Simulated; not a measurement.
**YbCu4Au: does it carry moments?**

Several magnetic starts are tried on YbCu4Au.

Program: an electronic-structure code. Level of theory: PBE with U = 5.4 eV on Yb f, ortho-atomic projectors; plane waves, U on orthogonalised atomic orbitals unless named otherwise, collinear spin, no spin–orbit coupling. Results are calculated unless marked as measured.

**1. Set-up**

Symmetry: F-43m, No. 216, cubic system. Conventional cell: a = 7.066 Å, b = 7.066 Å, c = 7.066 Å, α = 90.00°, β = 90.00°, γ = 90.00°. Nearest to Yb lie 12 Cu at 2.93 Å and 4 Au at 3.06 Å. Nearest to Cu lie 6 Cu at 2.50 Å and 3 Au at 2.93 Å and 3 Yb at 2.93 Å. Nearest to Au lie 12 Cu at 2.93 Å and 4 Yb at 3.06 Å. Farther neighbours are not listed.

The cell comes from a database of computed structures, and need not be the one that the compound takes in experiment.

Open 4f shells have many stationary orbital fillings and no spin–orbit coupling acts here, so energy differences of a few meV can stem from the filling and not from the order.

**2. A first run with parallel moments**

One run in the crystal's own cell, under PBE with U = 5.4 eV on Yb f, ortho-atomic projectors, shows which elements keep a moment. Transition or f elements with 0.3 μB or more enter the spin model; moments induced on other atoms do not.

Contents of input.yaml:

```yaml
crystal:
  lattice:
    - [0.0, 3.533239, 3.533239]
    - [3.533239, 0.0, 3.533239]
    - [3.533239, 3.533239, 0.0]
  atoms:
    - { symbol: Yb, position: [0.0, 0.0, 0.0], spin: 1.0 }
    - { symbol: Cu, position: [0.375057, 0.375057, 0.375057] }
    - { symbol: Cu, position: [0.874829, 0.375057, 0.375057] }
    - { symbol: Cu, position: [0.375057, 0.375057, 0.874829] }
    - { symbol: Cu, position: [0.375057, 0.874829, 0.375057] }
    - { symbol: Au, position: [0.75, 0.75, 0.75] }
magnetization:
  spin_polarized: true
kpoints:
  mp_grid: { grid: [7, 7, 7] }
hamiltonian:
  xc: pbe
  hubbard:
    sites: [{ species: Yb, l: f, u_eff: 5.4 }]
    projectors: ortho-atomic
scf:
  occupations: { method: fermi_dirac, width: 0.1 }
output:
  eigenvalues: true
```

Launch:

```sh
$ dft run input.yaml --threads 4 --pin off --max-ram 14336MiB --backend cpu --events-out ev --progress --plain --runs-dir out
```

Numbers of over 12 decimals in the logs are rounded to 6 here.

The program printed:

```text
Engine: dft, aarch64-unknown-linux-gnu
Pseudopotentials: kind: paw
Pseudopotential: Yb, paw, valence charge 24, recommended cutoff 420 eV (normal), Yb.paw
Pseudopotential: Cu, paw, valence charge 19, recommended cutoff 420 eV (normal), Cu.paw
Pseudopotential: Au, paw, valence charge 19, recommended cutoff 420 eV (normal), Au.paw
Functional definition: PBE
  parameter kappa = 0.804
  parameter beta = 0.066725
  exchange = pbe_x(kappa = kappa, mu = beta*pi^2/3)
  correlation = pbe_c(beta = beta)
Crystal: 6 atoms, lattice volume = 88.216 Å³
Basis set: ecut = 420 eV, 1759 PW (Γ)
Bands: 72, of which v1, the nominal top of the filled ones, is band 60 counted from 1 (59 counted from 0)
Symmetry: 24 space group operations
Space group: F-43m (ITA 216), of the structure as read, at distance tolerance 4.5e-5 Å
Magnetic group: BNS 216.74 (UNI 1576), of the structure as read, at distance tolerance 4.5e-5 Å
k-points: 20 of 343 (time reversal used)
Non-local potential: Yb, projectors of the file, l = 0: 3, l = 1: 2, l = 2: 2, l = 3: 3
Non-local potential: Cu, projectors of the file, l = 0: 3, l = 1: 2, l = 2: 3, l = 3: 1
Non-local potential: Au, projectors of the file, l = 0: 3, l = 1: 2, l = 2: 2, l = 3: 1
PAW form: soft (Blöchl's): semilocal exchange-correlation on the pseudo side does not see the compensation charge
PAW one-centre angular grid: Yb, 590 points (default); XC on 64 Gauss nodes
PAW one-centre angular grid: Cu, 590 points (default); XC on 64 Gauss nodes
PAW one-centre angular grid: Au, 590 points (default); XC on 64 Gauss nodes
Initial density: superposition of atomic densities (chi_scale 0.1, normalization cell, long waves kept (reshape's long-wave potential 0.00 eV rms))
Initial wavefunctions: pseudopotential atomic-orbital guess
Functional: x = pbe(κ = 0.804, μ = 0.219515), c = pbe(β = 0.066725)
SCF iter   1: F=—  HF=-53455.742395 eV  |F-HF|=—  |Δ(HF+E_count)|=         —  Δρ=1.21e-1 (↑1.21e-1 ↓1.19e-1)  dr2=9.17e1  dr2_m=1.71e-1  M=0.719 μB ∫|m|=0.721 μB  β_m=0.30  ethr=3.10e-3  ⟨swp⟩=5.0  Hψ=11469  notcnv=0  defer=37
preconditioner: auto → Kerker (q_TF=auto, 2.868 Å⁻¹)  [metal: Δε(μ)=0.021 eV  Ē_g=10.213 eV  σ=0.100 eV  W_gap=0.05  n_scr=26 (ndim 8)  ℏωp=34.7 eV  f_vac=0.000  D(μ)=5.07/eV (n_scr^D=58)]
spin=Collinear: Kerker preconditioning applied to the charge; magnetization (m = ρ↑ − ρ↓) channel mixes plain (no charge-response kernel on spin).
SCF iter   2: F=—  HF=-53446.321917 eV  |F-HF|=—  |Δ(HF+E_count)|=    9.42e0  Δρ=3.94e-2 (↑3.94e-2 ↓3.54e-2)  dr2=6.52e0  dr2_m=3.06e-2  M=0.792 μB ∫|m|=0.793 μB  β_m=0.35  ethr=3.10e-3  ⟨swp⟩=2.0  Hψ=5761  notcnv=0
[...]
SCF iter   9: F=—  HF=-53446.083604 eV  |F-HF|=—  |Δ(HF+E_count)|=   2.90e-7  Δρ=7.96e-6 (↑7.49e-6 ↓7.96e-6)  dr2=2.51e-7  dr2_m=9.45e-11  M=0.000 μB ∫|m|=0.000 μB  β_m=0.89  ethr=1.40e-9  ⟨swp⟩=2.0  Hψ=5094  notcnv=0
SCF iter  10: F=-53446.083604 eV  HF=-53446.083604 eV  |F-HF|=1.89e-10  |Δ(HF+E_count)|=   4.46e-8  Δρ=6.48e-7 (↑6.48e-7 ↓5.80e-7)  dr2=9.78e-10  dr2_m=2.61e-11  M=-0.000 μB ∫|m|=0.000 μB  ethr=8.40e-11  ⟨swp⟩=7.1  Hψ=10867  notcnv=0
SCF 1 converged in 10 iterations: F = -53446.083604 eV  dr2 = 9.78e-10
[...]
SCF converged after 32 iterations (22 of them in the search for the orbital order of the open f shells)
Stability not told: four more passes, on both sides of the state, did not bear out a value that the check read (what they give back stands 4.4e-1 off what the trial steps together say and has a step dependence of 1.1e-4, where 9.3e-2 is allowed for the two together; they point to 9.7e-1, and to 5.3e-1 with those two taken off, where more than the noise floor of 9.7e-5 is asked); the value that it reports is 6.3e-1: no lower mode is shown, and none is ruled out
Magnetization: -0.0000 μB (59.5000 up, 59.5000 down)
Absolute magnetization: 0.0000 μB (∫|ρ↑−ρ↓|, with the PAW one-centre terms)
Spin contamination: 0.0000 ħ² per cell (⟨S²⟩ above its minimum at these occupations)
Per-site moments (μB) at R_I (Å): [(3.429428678705131e-8, 1.208513), (-1.9551090242085899e-7, 1.030111), (-1.955109024628935e-7, 1.030111), (-1.9551090242389517e-7, 1.030111), (-1.9551090236180467e-7, 1.030111), (1.1043071845041293e-7, 1.208413)]
Free energy (F): -53446.083604 eV
Harris-Foulkes:  -53446.083604 eV  (|F-HF|=1.89e-10)
Internal energy: -53445.982211 eV  (E = F + TS)
E sigma→0 (E₀):  -53446.032908 eV
Entropy (-TS):   -0.101393 eV (-16.899 meV/atom)
Fermi energy:    17.461414 eV
--- Per-component energies (eV) ---
  E_band       = -1510.420976
  E_kinetic    = 2165.488395
  E_local      = -23852.564181  (includes V_loc(G=0)·N_el)
  E_nonlocal   = 2184.228514
  E_hartree    = 10514.434747
  E_xc         = -752.526143
  E_vxc        = -944.860854  (∫ρ·V_xc dr)
  E_hubbard    = 0.355396  (on-site DFT+U / exact-exchange correction)
  E_vhub       = -36.730428  (the Hubbard potential's part of the band-sum identity)
  E_paw        = -23713.445610  (= ΣΔE_a)
  E_vpaw       = -2054.856346  (= ΣTr[D̂ρ^β])
  E_aug_tail   = 0.002575  (compensation charges beyond the density's cutoff)
  E_ewald      = -19991.955904
  E_smearing   = -0.101393  (= −TS)
  E_closure    = -0.000000  (closes the sum)
  Σ components = -53446.083604   (vs F -53446.083604, Δ=0.00e0)
--- Band table (eV; the first three rows and the last of 40) ---
  k-point 0 ↑: bands = [... 56 lower, 16.2747, 17.2961, 17.4507, 17.4507, 17.4507, 20.0656, 20.0656, 20.3685, ... 8 higher]
  k-point 1 ↑: bands = [... 56 lower, 16.2884, 16.5073, 17.5183, 17.5183, 17.7812, 19.9458, 19.9458, 20.7832, ... 8 higher]
  k-point 2 ↑: bands = [... 56 lower, 16.3034, 16.3034, 17.6946, 17.6946, 17.7270, 19.8813, 19.8813, 21.0255, ... 8 higher]
  k-point 19 ↓: bands = [... 56 lower, 16.3117, 16.3197, 16.3376, 16.5685, 18.7718, 20.3479, 20.6237, 20.9367, ... 8 higher]
Occupation matrices written to <dir>
```

Wall time 92 s (4 threads of Arm Neoverse V2, shared host); peak memory 0.73 GiB.

The column dr2 measures how far the density is from self-consistency, as an energy; F and HF (Harris–Foulkes) agree once it is small.

No atom keeps a moment above 0.05 μB.

The run ends non-magnetic; no element reaches 0.3 μB.

**3. Parallel start**

The parallel start is run again with a narrower occupation width, which is kinder to small moments.

input.yaml: that of step 2 with these lines changed.

```diff
@@ -22,3 +22,3 @@
 scf:
-  occupations: { method: fermi_dirac, width: 0.1 }
+  occupations: { method: fermi_dirac, width: 0.08 }
 output:
```

The program printed:

```text
[...]
Crystal: 6 atoms, lattice volume = 88.216 Å³
Basis set: ecut = 420 eV, 1759 PW (Γ)
Bands: 72, of which v1, the nominal top of the filled ones, is band 60 counted from 1 (59 counted from 0)
[... 1 set-up line left out ...]
[...]
k-points: 20 of 343 (time reversal used)
[...]
SCF iter   1: F=—  HF=-53455.702648 eV  |F-HF|=—  |Δ(HF+E_count)|=         —  Δρ=1.21e-1 (↑1.21e-1 ↓1.19e-1)  dr2=9.18e1  dr2_m=1.68e-1  M=0.726 μB ∫|m|=0.728 μB  β_m=0.30  ethr=3.10e-3  ⟨swp⟩=4.7  Hψ=11465  notcnv=0  defer=49
[...]
SCF iter  11: F=-53446.064535 eV  HF=-53446.064535 eV  |F-HF|=5.86e-8  |Δ(HF+E_count)|=   7.57e-8  Δρ=5.45e-6 (↑5.45e-6 ↓5.43e-6)  dr2=6.77e-8  dr2_m=1.20e-11  M=-0.000 μB ∫|m|=0.000 μB  ethr=8.40e-11  ⟨swp⟩=6.7  Hψ=13504  notcnv=0
SCF 1 converged in 11 iterations: F = -53446.064535 eV  dr2 = 6.77e-8
[...]
SCF converged after 32 iterations (21 of them in the search for the orbital order of the open f shells)
[...]
Magnetization: -0.0000 μB (59.5000 up, 59.5000 down)
Absolute magnetization: 0.0000 μB (∫|ρ↑−ρ↓|, with the PAW one-centre terms)
[...]
Per-site moments (μB) at R_I (Å): [(3.9611132856079384e-8, 1.208513), (-4.483021188717435e-8, 1.030111), (-4.483021154257275e-8, 1.030111), (-4.4830211539079167e-8, 1.030111), (-4.483021122738265e-8, 1.030111), (8.23538386934145e-9, 1.208413)]
Free energy (F): -53446.064535 eV
[...]
Internal energy: -53445.993064 eV  (E = F + TS)
E sigma→0 (E₀):  -53446.028800 eV
Entropy (-TS):   -0.071471 eV (-11.912 meV/atom)
Fermi energy:    17.473808 eV
[...]
--- Band table (eV; the first three rows and the last of 40) ---
  k-point 0 ↑: bands = [... 56 lower, 16.2768, 17.2970, 17.4509, 17.4509, 17.4509, 20.0659, 20.0659, 20.3687, ... 8 higher]
  k-point 1 ↑: bands = [... 56 lower, 16.2906, 16.5087, 17.5185, 17.5185, 17.7817, 19.9461, 19.9461, 20.7835, ... 8 higher]
  k-point 2 ↑: bands = [... 56 lower, 16.3056, 16.3056, 17.6948, 17.6948, 17.7276, 19.8817, 19.8817, 21.0258, ... 8 higher]
  k-point 19 ↓: bands = [... 56 lower, 16.3139, 16.3219, 16.3398, 16.5696, 18.7720, 20.3481, 20.6239, 20.9368, ... 8 higher]
Occupation matrices written to <dir>
```

The job ended after 97 s (4 threads; peak memory 0.73 GiB).

No atom keeps a moment above 0.05 μB.

The run ends non-magnetic.

**4. Compensated q=(0,1/2,1/2) +− start**

Some crystals lose a parallel moment but keep an opposed one, so this pattern is tried.

input.yaml, the sections that differ from step 3:

```yaml
crystal:
  lattice:
    - [0.0, 3.533239, 3.533239]
    - [7.066478, 0.0, 7.066478]
    - [7.066478, 3.533239, 3.533239]
  atoms:
    - { symbol: Yb, position: [0.0, 0.0, 0.0], spin: 1.0 }
    - { symbol: Yb, position: [0.0, 0.5, 0.0], spin: -1.0 }
    - { symbol: Cu, position: [0.375057, 0.0, 0.375057] }
    - { symbol: Cu, position: [0.375057, 0.5, 0.375057] }
    - { symbol: Cu, position: [0.874829, 0.0, 0.375057] }
    - { symbol: Cu, position: [0.874829, 0.5, 0.375057] }
    - { symbol: Cu, position: [0.375057, 0.750114, 0.874829] }
    - { symbol: Cu, position: [0.375057, 0.250114, 0.874829] }
    - { symbol: Cu, position: [0.375057, 0.249886, 0.375057] }
    - { symbol: Cu, position: [0.375057, 0.749886, 0.375057] }
    - { symbol: Au, position: [0.75, 0.0, 0.75] }
    - { symbol: Au, position: [0.75, 0.5, 0.75] }
output:
  eigenvalues: true
  write_density: true
  write_potential: true
  elf: true
  volumetric_format: npy
# magnetization, kpoints, hamiltonian, scf: as in step 3
```

The program printed:

```text
basis.fft_grid_basis auto: the FFT boxes are laid along the combinations [[1, 0, 0], [-1, 1, 0], [0, -1, 1]] of the cell's own vectors, 4.997, 8.655 and 4.997 Å long. The dense box has 36×60×36 points. Along the cell's own vectors, as sized, it would have 36×72×60, 2.00 times as many. basis.fft_grid_basis: typed keeps the cell's own vectors: state it where this run's energies or levels are differenced outside the eng [...]
[... 2 set-up lines left out ...]
[...]
SCF iter  20: F=—  HF=-106890.928245 eV  |F-HF|=—  |Δ(HF+E_count)|=   2.46e-2  Δρ=9.80e-4 (↑9.11e-4 ↓9.80e-4)  dr2=3.14e-3  dr2_m=7.00e-4  M=0.011 μB ∫|m|=1.675 μB  β_m=0.09  ethr=1.99e-6  ⟨swp⟩=1.2  Hψ=11611  notcnv=0
SCF iter  21: F=—  HF=-106890.930633 eV  |F-HF|=—  |Δ(HF+E_count)|=   2.39e-3  Δρ=8.58e-4 (↑4.67e-4 ↓8.58e-4)  dr2=1.83e-3  dr2_m=3.50e-4  M=0.007 μB ∫|m|=1.673 μB  β_m=0.51  ethr=1.32e-6  ⟨swp⟩=2.0  Hψ=14200  notcnv=0
SCF iter  22: F=—  HF=-106890.954563 eV  |F-HF|=—  |Δ(HF+E_count)|=   2.39e-2  Δρ=3.75e-4 (↑3.75e-4 ↓2.99e-4)  dr2=5.55e-4  dr2_m=2.47e-5  M=0.002 μB ∫|m|=1.650 μB  β_m=0.39  ethr=7.71e-7  ⟨swp⟩=3.0  Hψ=20450  notcnv=0
```

It took 14 min on 4 threads; peak memory 2.2 GiB.

The run was stopped unfinished when the time set aside for it ran out, so what it printed is not taken as a result.

**5. Compensated q=(0,0,1/2) +− start**

Some crystals lose a parallel moment but keep an opposed one, so this pattern is tried.

Contents of input.yaml:

```yaml
crystal:
  lattice:
    - [0.0, 3.533239, 3.533239]
    - [3.533239, 0.0, 3.533239]
    - [7.066478, 7.066478, 0.0]
  atoms:
    - { symbol: Yb, position: [0.0, 0.0, 0.0], spin: 1.0 }
    - { symbol: Yb, position: [0.0, 0.0, 0.5], spin: -1.0 }
    - { symbol: Cu, position: [0.375057, 0.375057, 0.1875285] }
    - { symbol: Cu, position: [0.375057, 0.375057, 0.6875285] }
    - { symbol: Cu, position: [0.874829, 0.375057, 0.1875285] }
    - { symbol: Cu, position: [0.874829, 0.375057, 0.6875285] }
    - { symbol: Cu, position: [0.375057, 0.375057, 0.4374145] }
    - { symbol: Cu, position: [0.375057, 0.375057, 0.9374145] }
    - { symbol: Cu, position: [0.375057, 0.874829, 0.1875285] }
    - { symbol: Cu, position: [0.375057, 0.874829, 0.6875285] }
    - { symbol: Au, position: [0.75, 0.75, 0.375] }
    - { symbol: Au, position: [0.75, 0.75, 0.875] }
magnetization:
  spin_polarized: true
kpoints:
  mp_grid: { grid: [8, 8, 4] }
hamiltonian:
  xc: pbe
  hubbard:
    sites: [{ species: Yb, l: f, u_eff: 5.4 }]
    projectors: ortho-atomic
scf:
  occupations: { method: fermi_dirac, width: 0.08 }
output:
  eigenvalues: true
```

The program printed:

```text
[... 10 set-up lines left out ...]
Crystal: 12 atoms, lattice volume = 176.433 Å³
[...]
SCF iter  12: F=—  HF=-106890.820993 eV  |F-HF|=—  |Δ(HF+E_count)|=   5.20e-2  Δρ=1.78e-3 (↑1.47e-3 ↓1.78e-3)  dr2=1.04e-2  dr2_m=1.67e-3  M=0.019 μB ∫|m|=1.769 μB  β_m=0.64  ethr=9.83e-6  ⟨swp⟩=2.2  Hψ=19656  notcnv=0  defer=1
SCF iter  13: F=—  HF=-106890.857768 eV  |F-HF|=—  |Δ(HF+E_count)|=   3.68e-2  Δρ=1.53e-3 (↑8.76e-4 ↓1.53e-3)  dr2=6.97e-3  dr2_m=1.09e-3  M=-0.001 μB ∫|m|=1.734 μB  β_m=0.82  ethr=4.37e-6  ⟨swp⟩=3.0  Hψ=18339  notcnv=0
SCF iter  14: F=—  HF=-106890.855939 eV  |F-HF|=—  |Δ(HF+E_count)|=   1.83e-3  Δρ=5.42e-4 (↑3.70e-4 ↓5.42e-4)  dr2=7.32e-4  dr2_m=1.70e-4  M=0.025 μB ∫|m|=1.748 μB  β_m=0.72  ethr=2.93e-6  ⟨swp⟩=2.0  Hψ=13513  notcnv=0
```

Run time: 12 min. Hardware: 4 threads; peak memory 2 GiB.

The run was stopped unfinished when the time set aside for it ran out, so what it printed is not taken as a result.

**6. Outcome**

```
start “parallel +” : non-magnetic
```

What this shows: YbCu4Au keeps no moment at this level from any start that finished. Open 4f shells have many stationary orbital fillings and no spin–orbit coupling acts here, so energy differences of a few meV can stem from the filling and not from the order.

[Logs and program files are shortened in this print: banners, set-up blocks, solver, clock and traceback lines can be left out without a mark of their own.]

[Logs are printed without paths, hosts, clocks, repeated set-up lines and the standing remarks that a program may print on its own settings, such as how far it seeks lower states.]

[Hosts, paths, dates, database ids (printed as entryN), source tags and the programs' standing remarks are cut or masked in the printed files.]

[Where a cell is said to come from a database of computed structures, the database is the Materials Project.]
